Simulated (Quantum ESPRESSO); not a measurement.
## MgNi3C (Pm-3m): phonons by level of theory

How much do the vibrations of MgNi3C (Pm-3m) move from one level of theory to another?

Calculated with Quantum ESPRESSO 7.5; DFT LDA, scalar-relativistic, plane waves, PseudoDojo norm-conserving pseudopotentials.

## Step 1: Set-up

It takes space group Pm-3m (No. 221, cubic). The conventional cell has a = 3.809 Å, b = 3.809 Å, c = 3.809 Å, α = 90.00°, β = 90.00°, γ = 90.00°. Nearest to Mg lie 12 Ni at 2.69 Å. Ni has 2 C at 1.90 Å and 4 Mg at 2.69 Å and 8 Ni at 2.69 Å nearest. Nearest to C lie 6 Ni at 1.90 Å. Farther neighbours are not listed.

## Step 2: A probe with smearing

A cheap run with smearing and empty bands tells whether the crystal has a gap, which decides between fixed occupations and smearing later on.

Input file probe.in:

```
&CONTROL
  calculation = 'scf'
  prefix      = 'x'
  outdir      = './tmp'
  pseudo_dir  = './pseudo'
  tprnfor     = .true.
  tstress     = .true.
  verbosity   = 'high'
/
&SYSTEM
  ibrav       = 1
  celldm(1)   = 7.19777784
  nat         = 5
  ntyp        = 3
  ecutwfc     = 98.0
  occupations = 'smearing'
  smearing    = 'gaussian'
  degauss     = 0.01
/
&ELECTRONS
  conv_thr         = 1.0d-07
  mixing_beta      = 0.7
  electron_maxstep = 100
/
ATOMIC_SPECIES
 Mg     24.3050  Mg.upf
 Ni     58.6934  Ni.upf
 C      12.0110  C.upf
ATOMIC_POSITIONS crystal
 Mg     0.000000000   0.000000000   0.000000000
 Ni     0.000000000   0.500000000   0.500000000
 Ni     0.500000000   0.000000000   0.500000000
 Ni     0.500000000   0.500000000   0.000000000
 C      0.500000000   0.500000000   0.500000000
K_POINTS automatic
 6 6 6 0 0 0
```

On the command line:

```
$ OMP_NUM_THREADS=1 mpirun -n 4 pw.x -nk 4 -in probe.in > probe.out
```

The log of the run:

```text
[banners, grids, parts of the stress and lines that vanish by symmetry left out]
Program PWSCF v.7.5
     bravais-lattice index     =            1
     lattice parameter (alat)  =       7.1978  a.u.
[...]
kinetic-energy cutoff     =      98.0000  Ry
     charge density cutoff     =     392.0000  Ry
     scf convergence threshold =      1.0E-07
[...]
Exchange-correlation= SLA  PW   NOGX NOGC
                           (   1   4   0   0   0   0   0)
[...]
48 Sym. Ops., with inversion, found
[...]
(     0          1          0      )
                  (     0          0          1      )
[...]
(  0.0000000  1.0000000  0.0000000 )
                  (  0.0000000  0.0000000  1.0000000 )
[...]
(     0         -1          0      )
                  (     0          0          1      )
[...]
( -1.0000000  0.0000000  0.0000000 )
                  (  0.0000000  1.0000000  0.0000000 )
[...]
number of k points=    20  Gaussian smearing, width (Ry)=  0.0100
[...]
End of self-consistent calculation
[...]
the Fermi energy is    14.3546 ev
!    total energy              =   -1136.68830090 Ry
[...]
convergence has been achieved in   7 iterations
[...]
atom    1 type  1   force =     0.00000000    0.00000000    0.00000000
     atom    2 type  2   force =     0.00000000    0.00000000    0.00000000
     atom    3 type  2   force =     0.00000000    0.00000000    0.00000000
     atom    4 type  2   force =     0.00000000    0.00000000    0.00000000
     atom    5 type  3   force =     0.00000000    0.00000000    0.00000000
[...]
Total force =     0.000000     Total SCF correction =     0.000000
[...]
total   stress  (Ry/bohr**3)                   (kbar)     P=     -109.18
[...]
XML data file, charge density, pseudopotentials, collected wavefunctions

   JOB DONE.
```

Wall time 16 s (4 MPI ranks of Arm Neoverse V1, shared host); 64 s of CPU time.

This step gave:

```yaml
volume_per_atom: 11.05 Å³
pressure: -10.92 GPa
gap_on_the_k_mesh: 0 eV
```

No gap opens on this mesh, so smearing is kept; the start stands at -11 GPa.

## Step 3: Relaxing the cell and atoms

The relaxation runs at a cutoff a fifth above that of the response, since stress converges more slowly with the basis than frequencies do. Forces and stress are brought to rest with tight thresholds.

Input file relax.in:

```
&CONTROL
  calculation   = 'vc-relax'
  prefix        = 'x'
  outdir        = './tmp'
  pseudo_dir    = './pseudo'
  tprnfor       = .true.
  tstress       = .true.
  forc_conv_thr = 2.0d-05
  etot_conv_thr = 1.0d-07
  nstep         = 40
/
&SYSTEM
  ibrav       = 1
  celldm(1)   = 7.19777784
  nat         = 5
  ntyp        = 3
  ecutwfc     = 118
  occupations = 'smearing'
  smearing    = 'mv'
  degauss     = 0.02
/
&ELECTRONS
  conv_thr         = 1.0d-11
  mixing_beta      = 0.7
  electron_maxstep = 100
/
&IONS
/
&CELL
  press_conv_thr = 0.2
/
ATOMIC_SPECIES
 Mg     24.3050  Mg.upf
 Ni     58.6934  Ni.upf
 C      12.0110  C.upf
ATOMIC_POSITIONS crystal
 Mg     0.000000000   0.000000000   0.000000000
 Ni     0.000000000   0.500000000   0.500000000
 Ni     0.500000000   0.000000000   0.500000000
 Ni     0.500000000   0.500000000   0.000000000
 C      0.500000000   0.500000000   0.500000000
K_POINTS automatic
 6 6 6 0 0 0
```

On the command line:

```
$ OMP_NUM_THREADS=1 mpirun -n 4 pw.x -nk 4 -in relax.in > relax.out
```

The log of the run:

```text
[banners, grids, parts of the stress and lines that vanish by symmetry left out]
[banner, memory and clock lines left out]
Program PWSCF v.7.5

[...]
kinetic-energy cutoff     =     118.0000  Ry
     charge density cutoff     =     472.0000  Ry
     scf convergence threshold =      1.0E-11
[...]
energy convergence thresh.=      1.0E-07
     force convergence thresh. =      2.0E-05
     press convergence thresh. =      2.0E-01
     Exchange-correlation= SLA  PW   NOGX NOGC
                           (   1   4   0   0   0   0   0)
[...]
48 Sym. Ops., with inversion, found
[...]
number of k points=    20  Marzari-Vanderbilt smearing, width (Ry)=  0.0200
[...]
End of self-consistent calculation
[...]
the Fermi energy is    14.3967 ev
!    total energy              =   -1136.68656262 Ry
[...]
convergence has been achieved in  10 iterations
[...]
atom    1 type  1   force =     0.00000000    0.00000000    0.00000000
     atom    2 type  2   force =     0.00000000    0.00000000    0.00000000
     atom    3 type  2   force =     0.00000000    0.00000000    0.00000000
     atom    4 type  2   force =     0.00000000    0.00000000    0.00000000
     atom    5 type  3   force =     0.00000000    0.00000000    0.00000000
     Total force =     0.000000     Total SCF correction =     0.000000
[...]
total   stress  (Ry/bohr**3)                   (kbar)     P=     -108.81
[...]
number of bfgs steps    =   0
[...]
CELL_PARAMETERS (alat=  7.19777784)
[...]
ATOMIC_POSITIONS (crystal)
Mg               0.0000000000        0.0000000000        0.0000000000
Ni               0.0000000000        0.5000000000        0.5000000000
Ni               0.5000000000        0.0000000000        0.5000000000
Ni               0.5000000000        0.5000000000        0.0000000000
[...]
New effective cutoffs (rho, wfc):  489.63  122.47
[...]
End of self-consistent calculation
[...]
the Fermi energy is    15.4836 ev
!    total energy              =   -1136.69492441 Ry
[...]
convergence has been achieved in   9 iterations
[...]
atom    1 type  1   force =     0.00000000    0.00000000    0.00000000
     atom    2 type  2   force =     0.00000000    0.00000000    0.00000000
     atom    3 type  2   force =     0.00000000    0.00000000    0.00000000
     atom    4 type  2   force =     0.00000000    0.00000000    0.00000000
     atom    5 type  3   force =     0.00000000    0.00000000    0.00000000
     Total force =     0.000000     Total SCF correction =     0.000000
[...]
total   stress  (Ry/bohr**3)                   (kbar)     P=       -7.04
[...]
number of bfgs steps    =   1
[...]
CELL_PARAMETERS (alat=  7.19777784)
[...]
ATOMIC_POSITIONS (crystal)
[...]
New effective cutoffs (rho, wfc):  490.86  122.78
[...]
End of self-consistent calculation
[...]
the Fermi energy is    15.5588 ev
!    total energy              =   -1136.69495265 Ry
[...]
convergence has been achieved in  10 iterations
[...]
atom    1 type  1   force =     0.00000000    0.00000000    0.00000000
     atom    2 type  2   force =     0.00000000    0.00000000    0.00000000
     atom    3 type  2   force =     0.00000000    0.00000000    0.00000000
     atom    4 type  2   force =     0.00000000    0.00000000    0.00000000
[...]
Total force =     0.000000     Total SCF correction =     0.000000
[...]
total   stress  (Ry/bohr**3)                   (kbar)     P=        0.77
[...]
number of bfgs steps    =   2
[...]
CELL_PARAMETERS (alat=  7.19777784)
[...]
ATOMIC_POSITIONS (crystal)
[...]
New effective cutoffs (rho, wfc):  490.73  122.75
[...]
End of self-consistent calculation
[...]
the Fermi energy is    15.5513 ev
!    total energy              =   -1136.69495299 Ry
[...]
convergence has been achieved in   7 iterations
[...]
Total force =     0.000000     Total SCF correction =     0.000000
[...]
total   stress  (Ry/bohr**3)                   (kbar)     P=       -0.01
[...]
number of bfgs steps    =   3
[...]
small trust_radius: resetting bfgs history
[...]
CELL_PARAMETERS (alat=  7.19777784)
[...]
ATOMIC_POSITIONS (crystal)
[...]
New effective cutoffs (rho, wfc):  490.73  122.75
[...]
End of self-consistent calculation
[...]
the Fermi energy is    15.5514 ev
!    total energy              =   -1136.69495299 Ry
[...]
convergence has been achieved in   3 iterations
[...]
atom    3 type  2   force =     0.00000000    0.00000000    0.00000000
     atom    4 type  2   force =     0.00000000    0.00000000    0.00000000
     atom    5 type  3   force =     0.00000000    0.00000000    0.00000000
     Total force =     0.000000     Total SCF correction =     0.000000
[...]
total   stress  (Ry/bohr**3)                   (kbar)     P=        0.00
[...]
bfgs converged in   5 scf cycles and   4 bfgs steps
[...]
End of BFGS Geometry Optimization
     Final enthalpy           =   -1136.6949529897 Ry
     File ./tmp/x.bfgs deleted, as requested
[...]
CELL_PARAMETERS (alat=  7.19777784)
[...]
ATOMIC_POSITIONS (crystal)
[...]
Ni               0.5000000000        0.5000000000        0.0000000000
C                0.5000000000        0.5000000000        0.5000000000
[...]
Final scf calculation at the relaxed structure.
[...]
kinetic-energy cutoff     =     118.0000  Ry
     charge density cutoff     =     472.0000  Ry
     scf convergence threshold =      1.0E-13
[...]
press convergence thresh. =      2.0E-01
     Exchange-correlation= SLA  PW   NOGX NOGC
                           (   1   4   0   0   0   0   0)
[...]
48 Sym. Ops., with inversion, found
[...]
number of k points=    20  Marzari-Vanderbilt smearing, width (Ry)=  0.0200
[...]
End of self-consistent calculation
[...]
the Fermi energy is    15.5514 ev
!    total energy              =   -1136.69493059 Ry
[...]
convergence has been achieved in  12 iterations
[...]
atom    1 type  1   force =     0.00000000    0.00000000    0.00000000
     atom    2 type  2   force =     0.00000000    0.00000000    0.00000000
     atom    3 type  2   force =     0.00000000    0.00000000    0.00000000
     atom    4 type  2   force =     0.00000000    0.00000000    0.00000000
     atom    5 type  3   force =     0.00000000    0.00000000    0.00000000
     Total force =     0.000000     Total SCF correction =     0.000000
[...]
total   stress  (Ry/bohr**3)                   (kbar)     P=       -0.03
[...]
XML data file, charge density, pseudopotentials, collected wavefunctions
```

Elapsed: 2.4 min, on 4 MPI ranks.

Relaxation path:

```csv
step,energy less that of the first step (eV),largest force (eV/Å),pressure (GPa),volume (Å³)
1,0.0000,0.0000,-10.88,55.26
2,-0.1138,0.0000,-0.70,52.25
3,-0.1142,0.0000,0.08,52.05
4,-0.1142,0.0000,0.00,52.07
5,-0.1142,0.0000,0.00,52.07
6,-0.1139,0.0000,0.00,52.07
```

```csv
"conventional cell, symmetrised",before,after,change
a (Å),3.809,3.734,-2.0 %
b (Å),3.809,3.734,-2.0 %
c (Å),3.809,3.734,-2.0 %
volume (Å³/atom),11.05,10.41,-5.8 %
```

The relaxed structure:

```xyz
5
Lattice="3.7342 0.0000 0.0000 0.0000 3.7342 0.0000 0.0000 0.0000 3.7342" Properties=species:S:1:pos:R:3 pbc="T T T"
Mg    0.0000    0.0000    0.0000
Ni    0.0000    1.8671    1.8671
Ni    1.8671    0.0000    1.8671
Ni    1.8671    1.8671    0.0000
C     1.8671    1.8671    1.8671
```

The last row of the table of steps is pw.x's closing run on a basis chosen anew for the final cell, so its energy can jump.

Numbers from this step:

```yaml
volume_per_atom: 10.41 Å³
pressure: -0.003000 GPa
```

The volume changes by -5.8 % from the cell with which this run began.

## Step 4: Ground state

Perturbation theory inherits every error of the wavefunctions, so the threshold is set near the limit of the arithmetic. Smearing stays on, as the first look found no gap above 0.3 eV.

Input file scf.in:

```
&CONTROL
  calculation = 'scf'
  prefix      = 'x'
  outdir      = './tmp'
  pseudo_dir  = './pseudo'
  tprnfor     = .true.
  tstress     = .true.
/
&SYSTEM
  ibrav       = 1
  celldm(1)   = 7.05670379
  nat         = 5
  ntyp        = 3
  ecutwfc     = 98.0
  occupations = 'smearing'
  smearing    = 'mv'
  degauss     = 0.02
/
&ELECTRONS
  conv_thr         = 1.0d-12
  mixing_beta      = 0.7
  electron_maxstep = 100
/
ATOMIC_SPECIES
 Mg     24.3050  Mg.upf
 Ni     58.6934  Ni.upf
 C      12.0110  C.upf
ATOMIC_POSITIONS crystal
 Mg     0.000000000   0.000000000   0.000000000
 Ni     0.000000000   0.500000000   0.500000000
 Ni     0.500000000   0.000000000   0.500000000
 Ni     0.500000000   0.500000000   0.000000000
 C      0.500000000   0.500000000   0.500000000
K_POINTS automatic
 8 8 8 0 0 0
```

On the command line:

```
$ OMP_NUM_THREADS=1 mpirun -n 4 pw.x -nk 4 -in scf.in > scf.out
```

The log of the run:

```text
[banners, grids, parts of the stress and lines that vanish by symmetry left out]
[banner, memory and clock lines left out]
Program PWSCF v.7.5

[...]
kinetic-energy cutoff     =      98.0000  Ry
     charge density cutoff     =     392.0000  Ry
     scf convergence threshold =      1.0E-12
[...]
Exchange-correlation= SLA  PW   NOGX NOGC
                           (   1   4   0   0   0   0   0)
[...]
48 Sym. Ops., with inversion, found
[...]
number of k points=    35  Marzari-Vanderbilt smearing, width (Ry)=  0.0200
[...]
End of self-consistent calculation
[...]
the Fermi energy is    15.5699 ev
!    total energy              =   -1136.69431437 Ry
[...]
convergence has been achieved in  12 iterations
[...]
atom    1 type  1   force =     0.00000000    0.00000000    0.00000000
     atom    2 type  2   force =     0.00000000    0.00000000    0.00000000
     atom    3 type  2   force =     0.00000000    0.00000000    0.00000000
     atom    4 type  2   force =     0.00000000    0.00000000    0.00000000
     atom    5 type  3   force =     0.00000000    0.00000000    0.00000000
     Total force =     0.000000     Total SCF correction =     0.000000
[...]
total   stress  (Ry/bohr**3)                   (kbar)     P=        0.80
[...]
XML data file, charge density, pseudopotentials, collected wavefunctions
```

It took 41 s on 4 MPI ranks.

Numbers from this step:

```yaml
pressure: 0.08 GPa
```

The cell stands at 0.08 GPa, close enough for phonons.

[end of part 1 of 4]

[Host names and launcher messages were left out of these logs when they were recorded.]

[Logs are printed without paths, hosts, clocks, repeated set-up lines and the standing remarks that a program may print on its own settings, such as how far it seeks lower states.]

[Hosts, paths, dates, database ids (printed as entryN), source tags and the programs' standing remarks are cut or masked in the printed files.]
